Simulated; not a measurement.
An input for the program (GaS (layers cut from the bulk crystal)):

```yaml
crystal:
  lattice:
    - [3.5916923654, 0.0, 0.0]
    - [-1.7958461827, 3.110496831, 0.0]
    - [0.0, 0.0, 32.5]
  atoms:
    - { symbol: S, position: [0.6666666667, 0.3333333333, 0.4286918866] }
    - { symbol: Ga, position: [0.3333333333, 0.6666666667, 0.4623077254] }
    - { symbol: Ga, position: [0.3333333333, 0.6666666667, 0.5376922746] }
    - { symbol: S, position: [0.6666666667, 0.3333333333, 0.5713081134] }
  periodic: [true, true, false]
kpoints:
  mp_grid: { grid: [6, 6, 1] }
hamiltonian:
  xc: pbe
  pseudopotentials: { kind: paw, paw: { folder: soft_1 } }
scf:
  occupations: { method: fixed }
  convergence: { dr2_threshold: 1.0e-10 }
gw:
  n_empty_bands: 291
  ecut_chi: 50.0
  qp_bands: [v2, c2]
  qp_kpoints: band_edges
  screening: { model: contour_deformation }
```

```sh
dft run input.yaml --threads 4 --pin off --max-ram 17510MiB --backend cpu --events-out ev --progress --plain --runs-dir out
```

Question: Estimate wall time and host memory on 4 threads of Arm Neoverse V2, shared host.

It took 2 min; on shared hardware allow 59 s to 4 min. Peak host memory was 2.8 GiB. The sizes that set the cost: 6985 plane waves a state, 7 irreducible k points, 310 bands summed, 277 plane waves in the screening and 11 SCF cycles.

The screening grows as filled bands × empty bands × pairs of k points, times the square of the screening basis for the matrix.

[Paths, hosts, dates, memory and timing lines, banners, echoed tables and standing remarks are left out of the program output.]

[Logs are printed without paths, hosts, clocks, repeated set-up lines and the standing remarks that a program may print on its own settings, such as how far it seeks lower states.]

[Runs of the session that timed out or met a known fault of the program may be left out.]

[Cells called generated may have been cut or substituted from an entry of the Crystallography Open Database or the Materials Project.]

[Hosts, paths, dates, database ids (printed as entryN), source tags and the programs' standing remarks are cut or masked in the printed files.]
